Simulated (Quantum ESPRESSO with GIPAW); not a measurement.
# 137Ba assignment in Ba3V2O8 (Gurimite)

The values are calculated: DFT, PBEsol, plane-wave PAW (pslibrary 1.0.0 recipes), scalar-relativistic, GIPAW shieldings (Quantum ESPRESSO with GIPAW, a patched development version). Shieldings are without the macroscopic shape term, which is common to all sites.

```
Ba V O
1.0
     2.88118    1.66345    7.09580
    -2.88118    1.66345    7.09580
     0.00000   -3.32690    7.09580
Ba V O
3 2 8
Direct
  0.20522 0.20522 0.20522
  0.79478 0.79478 0.79478
  0.00000 0.00000 0.00000
  0.40739 0.40739 0.40739
  0.59261 0.59261 0.59261
  0.27232 0.27232 0.75951
  0.27232 0.75951 0.27232
  0.75951 0.27232 0.27232
  0.72768 0.24049 0.72768
  0.72768 0.72768 0.24049
  0.24049 0.72768 0.72768
  0.32731 0.32731 0.32731
  0.67269 0.67269 0.67269
```

The cell is an entry of the Crystallography Open Database. The coordinates shown are those after relaxation (atoms relaxed).

The Ba sites:

```csv
site,atom no.,atoms in cell,site symmetry,surroundings,bonds (Å)
Ba(1),1,2,3m,BaO10,2.60 to 2.94
Ba(2),3,1,-3m,BaO12,2.75 to 3.33
```

The lines, in order of position:

```csv
line,σ_iso (ppm),relative area,span (ppm),skew
A,5434,1,197,-1.00
B,5207,2,500,1.00
```

Assign each line to a crystallographic site.

A: A is Ba(2) (BaO12); B is Ba(1) (BaO10). The areas settle A and B, whose multiplicities are unique.

Measured cost of this study's runs, whether or not they are used above (PBEsol, Ba3V2O8, 13 atoms, k-mesh 4×4×4, cutoff 55 Ry), all on 4 MPI ranks of Arm Neoverse V1, shared host:

| program | run | wall time |
| --- | --- | --- |
| Quantum ESPRESSO's pw.x | SCF | 8.9 min |
| Quantum ESPRESSO's gipaw.x | NMR shieldings | 58 min |

Each time is that of one step. Some steps read the files of earlier runs, which need not all be listed here.

[Banner, clock, file and message-heading lines were taken out of the pw.x and gipaw.x logs.]

[Logs are printed without paths, hosts, clocks, repeated set-up lines and the standing remarks that a program may print on its own settings, such as how far it seeks lower states.]

[Hosts, paths, dates, database ids (printed as entryN), source tags and the programs' standing remarks are cut or masked in the printed files.]

[This study's Quantum ESPRESSO runs used a patched development version (8.0dev).]
